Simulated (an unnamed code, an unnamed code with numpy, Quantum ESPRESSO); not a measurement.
## AlP: Seebeck coefficient, 300 K against p-type doping, fitted and tested on a withheld row

System: AlP, 2 Al and 2 P in the cell, space group P6_3mc. Cell as run: a = 3.830, b = 3.830, c = 6.290 Å, angles 90.0, 90.0, 120.0°, 4 atoms.

Method: DFT LDA, scalar-relativistic, plane waves, PseudoDojo norm-conserving pseudopotentials (Quantum ESPRESSO 7.5 and the unnamed code). Semilocal functionals usually give gaps that are too small, and light masses that are too light along with them. The cutoff lies under the value recommended for these files.

Boltzmann transport in rigid bands with a constant relaxation time, without phonon drag. Mean of the diagonal.

Computed values, one withheld:

```csv
p-type doping (cm⁻³),"Seebeck coefficient, 300 K (μV/K)"
1.000e17,746.4
1.000e18,548.1
3.000e18,?
1.000e19,351.1
3.000e19,259.7
1.000e20,167.5
3.000e20,102.9
1.000e21,58.4
```

What Seebeck coefficient, 300 K should the row at p-type doping = 3.000e18 cm⁻³ hold? Fit a suitable law to the other rows.

**Law.** For a non-degenerate semiconductor the Seebeck coefficient moves by (k/e) ln 10 = 198 μV/K for each decade of carriers, a straight line in log10 n. Only rows with |S| over 200 μV/K (a picked bound, near the onset of degeneracy) and past any maximum of |S| are used. In symbols, S = c0 + c1 log10 n, with Seebeck coefficient, 300 K in μV/K.

**Fit.** Least squares on 4 rows: the means are 18.3693 for log10 n and 476.325 for the value; the sums about the means are Sxx = 3.63615 and Sxy = -715.255. So c1 = Sxy/Sxx = -196.707 and c0 = 476.325 − c1 × 18.3693 = 4089.68.

```
p-type doping (cm⁻³)  log10 n  computed     fit  computed − fit
            1.000e17       17     746.4  745.66            0.74
            1.000e18       18     548.1  548.95           -0.85
            1.000e19       19     351.1  352.25           -1.15
            3.000e19   19.477     259.7  258.42            1.28
```

The slope is -197 μV/K a decade, 99 % of the non-degenerate 198.

**Prediction.** At p-type doping = 3.000e18 cm⁻³, log10 n = 18.477, so the law predicts 455.12 μV/K. The computed value is 453.7 μV/K, 1.42 below the prediction (0.3 % of it). The row lies between fitted rows, so this is an interpolation. The miss is 1.4 times the rms residual of the fit, 1.03.

Measured cost of this study's runs, whether or not they are used above (unnamed code, LDA, AlP, 4 atoms, cutoff 653.1 eV), all on 4 threads of Arm Neoverse V1, shared host:

| run | k-mesh | dense mesh | runs | wall time |
| --- | --- | --- | --- | --- |
| SCF | 6×6×4 | – | 1 | 1.1 s |
| relaxation of atoms | 9×9×4 | – | 1 | 4 s |
| SCF, dense-mesh levels and bands, from a saved state | 9×9×4 | 18×18×10 | 1 | 14 s |
| SCF and states at listed k-points, from a saved state | 9×9×4 | – | 3 | 3.3 to 13 s each |

[Launcher and loader lines and one remark on files are left out of these logs.]

[Logs are printed without paths, hosts, clocks, repeated set-up lines and the standing remarks that a program may print on its own settings, such as how far it seeks lower states.]

[Hosts, paths, dates, database ids (printed as entryN), source tags and the programs' standing remarks are cut or masked in the printed files.]
